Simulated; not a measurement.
# Al_N (−2) in a 72-atom cell of AlN (P6_3mc), part 2 of 2

One charge state (−2) of a antisite in AlN (P6_3mc), run in a cell of 72 host atoms with 1 N taken out and 1 Al put in.

Plane-wave PAW DFT, r2SCAN; relaxation and single points of a defect supercell at fixed charge in a uniform background.

So far: Set-up; Geometry, r2SCAN.

## (3) Single point on the relaxed structure

Level of this step: plane-wave PAW DFT, r2SCAN; single point of a charged defect supercell on the structure relaxed with r2SCAN.

Defect states can disperse in a cell of this size, so the energy is taken again at a 2×2×2 shifted mesh, on the relaxed structure. This run also reports how far each state near the gap is spread.

The sampling is now a 2×2×2 shifted mesh.

Contents of qm2.point/input.yaml:

```yaml
crystal:
  checkpoint: "../qm2.relax.run"
  host: checkpoint
total_charge: -2
basis:
  ecutwfc: 500
  xc_grid: 2
hamiltonian:
  xc: r2scan
kpoints:
  mp_grid: { grid: [2, 2, 2], shift: [0.5, 0.5, 0.5] }
scf:
  occupations: { method: fermi_dirac, width: 0.01 }
  max_iter: 80
output:
  forces: true
  eigenvalues: true
  charged_corrections:
    epsilon: [4.48, 4.48, 4.71]
    static_epsilon: [8.13, 8.13, 9.66]
    defect_position: [0.555556, 0.444444, 0.440398]
  eigenstates: { localisation: true }
  populations: true
checkpoint:
  read: "../qm2.relax.run"
  write: "../qm2.point.run"
  compress: false
  write_wavefunctions: false
  write_every: 100000
```

Run with:

```console
> dft run input.yaml --threads 4 --pin off --max-ram 7536MiB --backend cpu --events-out ev --progress --plain --runs-dir out
```

Numbers of over 12 decimals in the logs are rounded to 6 here.

The program printed:

```text
[...]
crystal.checkpoint: the structure is that of <dir>, a `relax` run, at its step 16: its result, under r2scan at a charge of -2 e; 72 atoms read, 0 with a starting moment; crystal.structure_sha256 for this input is
[...]
Crystal: 72 atoms, lattice volume = 749.039 Å³
Basis set: ecut = 500 eV, 18913 PW (Γ), exchange–correlation on 144×144×150 points (8 copies of the dense FFT grid, shifted against one another)
Bands: 216, of which v1, the nominal top of the filled ones, is band 144 counted from 1 (143 counted from 0)
Symmetry: 1 space group operations
[...]
k-points: 4 of 8 (time reversal used)
[...]
SCF iter   6: F=-33547.892788 eV  HF=-33547.892788 eV  |F-HF|=3.54e-8  |Δ(HF+E_count)|=   5.73e-8  Δρ=3.80e-6  dr2=8.92e-8  dr2_τ=1.52e-8  ethr=3.47e-11  ⟨swp⟩=9.5  Hψ=4465  notcnv=0
SCF 1 converged in 6 iterations: F = -33547.892788 eV  dr2 = 8.92e-8
[...]
SCF converged after 6 iterations
Free energy (F): -33547.892788 eV
[...]
Internal energy: -33547.892788 eV  (E = F + TS)
E sigma→0 (E₀):  -33547.892788 eV
Fermi energy:    11.353622 eV
[...]
--- Forces (eV/Å), atoms counted from 1 ---
  atom   1  Al     0.02149587    -0.02178978    -0.03199896
  atom   2  Al    -0.05316798     0.02722484    -0.01392547
  atom   3  N      0.07292012    -0.12615304     0.02601477
  [... 22 atoms left out ...]
  atom  26  Al    -0.04405001     0.03348487    -0.00313273
  atom  27  N      0.04210609    -0.02245284     0.01952839
  [... 5 atoms left out ...]
  atom  33  Al     0.02280493    -0.01485277    -0.01842044
  atom  34  Al    -0.00182286     0.00145055    -0.01046172
  atom  35  Al     0.02210725    -0.00767618     0.08192483
  [... 1 atom left out ...]
  atom  37  Al     0.03514858    -0.01784815    -0.05347709
  [... 20 atoms left out ...]
  atom  58  Al    -0.05321236     0.01283291     0.00120907
  atom  59  N      0.03662454    -0.02209085     0.02931115
  [... 7 atoms left out ...]
  atom  67  N      0.14390523     0.00066414     0.02817135
  [... 5 atoms left out ...]
  max |Σ_I F_I| component: 1.10e-1 eV/Å
[...]
F Makov-Payne    = n/a  (the rows are of the electrons' constant alone; dft place-levels tells what screens the charge)
[...]
--- Band table (eV) ---
[...]
[... further k-points left out ...]
--- Löwdin populations: 72 sites ---
  site symbol       q [e]
     0     Al      1.8479
     1     Al      1.8404
     2      N      6.1010
  [... 22 atoms left out ...]
    25     Al      2.1670
    26      N      6.1008
  [... 5 atoms left out ...]
    32     Al      2.0561
    33     Al      2.1686
    34     Al      3.7364
  [... 1 atom left out ...]
    36     Al      2.0336
  [... 20 atoms left out ...]
    57     Al      2.1669
    58      N      6.1008
  [... 7 atoms left out ...]
    66      N      6.1011
  [... 5 atoms left out ...]
  spilling = 0.009439 (of n_electrons = 288.000000)
```

The job ended after 70 s (4 threads of Arm Neoverse V1, shared host; peak memory 3.9 GiB).

Reading the cycles: dr2 is the Hartree energy of the density residual (eV), the measure of convergence; HF is the Harris–Foulkes estimate of the energy, which meets the free energy F at convergence.

Under r2SCAN at a 2×2×2 shifted mesh the largest force component on this structure is 0.14 eV/Å, so it isn't at rest in these settings.

From eigenstates.tsv, first k-point; energies on the run's zero. The participation number counts the atoms that a state is spread over, of 72; bands count from 0.

```tsv
spin	band	energy (eV)	occupation	participation	largest share on	share
both	138	6.662	2.00	18.8	N36	0.15
both	139	6.804	2.00	21.0	Al35	0.16
both	140	7.135	2.00	6.2	N39	0.37
both	141	9.682	2.00	8.0	Al35	0.30
both	142	9.910	2.00	7.8	Al35	0.29
both	143	10.086	2.00	7.8	Al35	0.28
both	144	12.655	0.00	45.8	Al34	0.05
both	145	12.726	0.00	50.9	Al35	0.06
both	146	12.943	0.00	49.3	Al58	0.06
both	147	13.057	0.00	62.7	Al34	0.03
both	148	13.100	0.00	59.4	Al53	0.04
```

Under r2SCAN at the first k-point of a 2×2×2 shifted mesh, the highest filled state is spread over 8 of 72 atoms, and the lowest empty one, 2.57 eV above it, is spread over 46 of 72 atoms.

Löwdin populations of the atoms near the centre, and their excess over far atoms of the same element, which can also hold differences between inequivalent host sites (the log counts sites from 0):

```tsv
atom	distance from the centre (Å)	electrons	excess
Al35	0.24	3.736	1.877
Al26	2.15	2.167	0.307
Al58	2.15	2.167	0.307
Al34	2.16	2.169	0.309
Al37	2.27	2.034	0.174
Al33	2.57	2.056	0.196
N27	3.19	6.101	0.002
N3	3.19	6.101	0.002
```

From the caveats of place-levels on the r2SCAN run of this state at a 2×2×2 shifted mesh, each cut to its opening words:

- charge −2: it parts from the run that its charge is read beside by 2 carriers, of which the mean alone is read, by its potential at epsilon [4.48, 4.48, 4.71], taken for [...]
- charge −2: its alignment with the host at atomic sites is doubtful: the mean over the far sites moves by +0.1161 eV from their farther parts to their nearer, more than [...]
- charge −2: its displacements don't fall off away from the defect: farther atoms stand 0.043 Å off the host's places

## (4) What came out

| Property | Result |
| --- | --- |
| charge | −2 |
| total moment | none, the run has no spin polarisation |
| energy gained in the first finished relaxation of this state as set up | 8.12 eV, from the randomly displaced start |
| largest displacement from the ideal sites | 0.81 Å |
| neighbours of Al35 | Al 2.24, Al 2.24, Al 2.24, Al 2.34, Al 2.51, N 3.08, N 3.09, N 3.09 Å |
| correction by place-levels, image charge and alignment (r2SCAN) | 0.72 eV |
| move of Al35 off its site | 0.24 Å |
| highest filled state at the first k-point | spread over 8 of 72 atoms |
| lowest empty state at the first k-point | 2.57 eV above it, spread over 46 of 72 atoms |

At charge −2 the cell relaxes by 8.12 eV from its start (a figure that depends in part on that start) in its first finished relaxation; after the last one (r2SCAN) atoms stand up to 0.81 Å from the ideal sites; at the first k-point the highest filled state is spread over 8 of 72 atoms and the lowest empty one lies 2.57 eV above it. place-levels (r2SCAN) holds charge −2 at 0 μB, and puts (−1/−2) at 3.99 eV above the valence top, with a gap of 4.88 eV. The energy fell by 8.117 eV from the randomly displaced start; against the sites as typed, Al37 ends farthest off, by 0.81 Å, once the mean shift is taken out. Against a neutral run at the same places, place-levels reads the difference in charge as narrow (1.25 Å where it is widest against the cell, wide from 1.40 Å); the carrier so read can be that of either run. What this leaves open: r2SCAN makes the gap too small and tends to spread out bound carriers; force components of up to 0.14 eV/Å remain in a run at the final settings.

[Logs are printed without paths, hosts, clocks, repeated set-up lines and the standing remarks that a program may print on its own settings, such as how far it seeks lower states.]

[Hosts, paths, dates, database ids (printed as entryN), source tags and the programs' standing remarks are cut or masked in the printed files.]

[A defect's name tells the site on which it was built; relaxed atoms can leave that site.]

[For some hosts the program warned that the k-mesh of the response run may be too coarse for force constants and the static dielectric constant; such warnings are not shown here.]
